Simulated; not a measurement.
# BAs (F-43m) under biaxial strain in the (111) plane, part 3 of 3

Aim: how do the optical modes of BAs (F-43m) shift and split under this strain?

DFT PBE, scalar-relativistic, plane waves, PAW; PAW set soft_1.

So far, mean static dielectric tensor (ions relaxed, fixed cell): step 4 (modes at rest) 9.94; step 6 (strain 4 %) 10.4.

### 8. Zone-centre modes of the member: biaxial strain of -4 % in the (111) plane

The zone-centre modes follow for biaxial strain of -4 % in the (111) plane, with the response to a field.

input.yaml reads:

```yaml
crystal:
  lattice:
    - [0.0791421073, 2.3876195583, 2.3876195583]
    - [2.3876195583, 0.0791421073, 2.3876195583]
    - [2.3876195583, 2.3876195583, 0.0791421073]
  atoms:
    - { symbol: B, position: [-0.0016499935, -0.0016499935, -0.0016499935] }
    - { symbol: As, position: [0.7516499935, 0.7516499935, 0.7516499935] }
kpoints:
  mp_grid: { grid: [12, 12, 12] }
hamiltonian:
  xc: pbe
  pseudopotentials: { kind: paw, paw: { folder: soft_1 } }
scf:
  occupations: { method: fixed }
output:
  eigenvalues: true
phonons:
  method: dfpt
  dielectric: true
  rigid_motions: translations
```

Command:

```bash
$ dft run input.yaml --threads 4 --pin off --max-ram 10240MiB --backend cpu --events-out ev --progress --plain --runs-dir out
```

Numbers of over 12 decimals in the logs are rounded to 6 here.

Output:

```text
[...]
Crystal: 2 atoms, lattice volume = 25.869 Å³
Basis set: ecut = 420 eV, 531 PW (Γ), exchange–correlation on 48×48×48 points (8 copies of the dense FFT grid, shifted against one another)
Bands: 13, of which v1, the nominal top of the filled ones, is band 9 counted from 1 (8 counted from 0)
Symmetry: 6 space group operations
k-points: 476 of 1728 (irreducible under 2 space group operations, time reversal used)
[...]
optical modes at Γ + LO–TO along q̂ = [1.0000, 0.0000, 0.0000]:
      ω (cm⁻¹)  modes    IR ((D/Å)²/amu)
[...]
optical modes at Γ + LO–TO along q̂ = [0.0000, 1.0000, 0.0000]:
      ω (cm⁻¹)  modes    IR ((D/Å)²/amu)
[...]
744.00      1             1.1420
  optical modes at Γ + LO–TO along q̂ = [0.0000, 0.0000, 1.0000]:
      ω (cm⁻¹)  modes    IR ((D/Å)²/amu)
        701.34      1             0.7710
        739.47      1             1.1434
        744.00      1             1.1420
[key lines of the parts left out:]
SCF converged after 9 iterations
Free energy (F): -5012.003823 eV
Fermi energy:    11.705815 eV
```

The job ended after 25 s (4 threads of Arm Neoverse V2, shared host; peak memory 0.86 GiB; 93 s of CPU time).

Numbers from this step:

```yaml
sum_rule_residual_before_enforcement: 1.18e-4 eV/Å²
miss_of_the_charge_sum_rule: 0.002625 e
estimated_error_of_the_dielectric_tensor: 0.03248
estimated_error_of_the_born_charges: 0.01733 e
highest_optical_mode_at_the_zone_centre_no_lo_to_term: 739.5 cm⁻¹
lowest_optical_zone_centre_mode: 700.0 cm⁻¹
mean_high_frequency_dielectric_constant: 9.686
largest_born_charge_third_of_the_trace: -0.6433 e
mean_static_dielectric_constant: 9.844
top_of_the_zone_centre_spectrum_with_the_field: 744 cm⁻¹
```

Without the LO-TO term. Patterns of degenerate modes are one choice out of their space. The modes at Γ (shares of kinetic energy by element, %):

```csv
mode,frequency (cm⁻¹),symmetry,B %,As %
1,0.0,acoustic,13,87
2,0.0,acoustic,13,87
3,0.0,acoustic,13,87
4,700.0,A1,87,13
5,739.5,E,87,13
6,739.5,E,87,13
```

Transverse modes. Lines of the infrared spectrum (strongest = 100):

| position (cm⁻¹) | label | relative intensity |
| --- | --- | --- |
| 700 | A1 | 34 |
| 740 | E | 100 |

Without the LO-TO term the lowest optical mode is real, 700 cm⁻¹, and the highest lies at 739.5 cm⁻¹.

The log warns of the k mesh: “the force constants stand on the 12×12×12 k-mesh, whose period is 13.98 times the interband length at k = (0.0000, 0.0000, 0.0000), direct gap 2.459 eV, under 14: take them and everything formed from them as unconverged”. So the frequencies of this run count as unconverged too.

### 9. The series together

The members are set side by side, also those not shown above.

Stress is positive in compression; energies are extrapolated to zero smearing, and E0 is that at rest; the axis is the normal of the plane; the edges not held and the atoms are relaxed in each cell. State of the crystal along the series:

| strain (%) | in-plane stress (GPa) | free strain along [111] (%) | E - E0 (meV/atom) | gap on mesh (eV) | ε∞ along the axis | ε∞ across the axis, mean | ε0 along the axis | ε0 across the axis, mean | largest Born charge in size, a third of the trace (e) |
| --- | --- | --- | --- | --- | --- | --- | --- | --- | --- |
| -4 | 16.84 | 0.9368 | 54 | 0.8416 | 10.25 | 9.404 | 10.38 | 9.576 | 0.6433 |
| -3 | 12.09 | 0.6867 | 29.64 | 0.9683 | 10.13 | 9.487 | 10.25 | 9.633 | 0.594 |
| -2 | 7.707 | 0.4471 | 12.85 | 1.073 | 10.03 | 9.59 | 10.13 | 9.713 | 0.5439 |
| -1 | 3.683 | 0.2176 | 3.138 | 1.154 | 9.935 | 9.715 | 10.03 | 9.815 | 0.4931 |
| 0 | -5.96e-5 | 0 | 0 | 1.213 | 9.859 | 9.859 | 9.938 | 9.938 | 0.4413 |
| 1 | -3.36 | -0.2083 | 2.985 | 1.171 | 9.783 | 10.03 | 9.851 | 10.09 | 0.3887 |
| 2 | -6.413 | -0.4074 | 11.61 | 1.13 | 9.726 | 10.23 | 9.784 | 10.27 | 0.3353 |
| 3 | -9.175 | -0.5977 | 25.45 | 1.092 | 9.683 | 10.45 | 9.73 | 10.47 | 0.2812 |
| 4 | -11.66 | -0.7777 | 44.08 | 1.059 | 9.653 | 10.7 | 9.692 | 10.71 | 0.226 |

Without the LO-TO term; optical modes are counted from below at rest and tracked from member to member by their patterns, and modes that stay within 0.3 cm⁻¹ of each other stand once; labels, where given, are those at rest; the edges not held and the atoms are relaxed in each cell. Optical modes along the series:

```
strain (%)  optical mode 1 T2, doublet (cm⁻¹)  optical mode 2 T2, singlet (cm⁻¹)
        -4                              739.5                                700
        -3                              724.4                                693
        -2                                709                                687
        -1                              693.2                              681.7
         0                              677.2                              677.2
         1                                661                              673.3
         2                              644.7                                670
         3                              628.4                              667.2
         4                                612                              664.7
```

Value and slope at zero strain of a cubic (a lower polynomial where under five rows exist) through the rows within 2 % of rest. Slopes at rest:

| mode | frequency (cm⁻¹) | shift per percent of strain (cm⁻¹) | shift per GPa of compressive stress (cm⁻¹) |
| --- | --- | --- | --- |
| optical mode 1 T2, doublet | 677.2 | -16.1 | 4.57 |
| optical mode 2 T2, singlet | 677.2 | -4.19 | 1.19 |

### 10. Summary of results

| Quantity | Value |
| --- | --- |
| members | 9 |
| highest optical mode at the zone centre (no LO-TO term), at rest | 677.2 cm⁻¹ |
| biaxial modulus in the (111) plane | 352 GPa |
| optical mode 1 T2, doublet, shift per percent | -16.10 cm⁻¹ |
| optical mode 2 T2, singlet, shift per percent | -4.19 cm⁻¹ |

**Reading.** The stress changes by 3.52 GPa for each percent, a biaxial modulus of 352 GPa in the (111) plane. For each percent the free edge responds with -0.21 %. The strain lowers the symmetry: the level at 677.2 cm⁻¹ splits, into 739.5 and 700.0 cm⁻¹ at -4 %. The fastest shift in the table of slopes is -16.1 cm⁻¹ for each percent (optical mode 1 T2, doublet), or 4.6 cm⁻¹ for each GPa of compressive stress. For small strain, the measured shift of a line that Raman or infrared light can see, divided by its slope, estimates the stress, if the state of stress is of this kind. For infrared-active modes these slopes hold for the transverse lines; longitudinal ones carry the field and shift otherwise. With the field response the log warns that the k mesh is coarse for the force constants too, so the frequencies are to be taken as unconverged. These are harmonic frequencies at zero temperature: anharmonic shifts, linewidths and thermal expansion are left out. Only the zone centre was solved, so an instability at another wavevector cannot show here.

[Logs are printed without paths, hosts, clocks, repeated set-up lines and the standing remarks that a program may print on its own settings, such as how far it seeks lower states.]

[Hosts, paths, dates, database ids (printed as entryN), source tags and the programs' standing remarks are cut or masked in the printed files.]
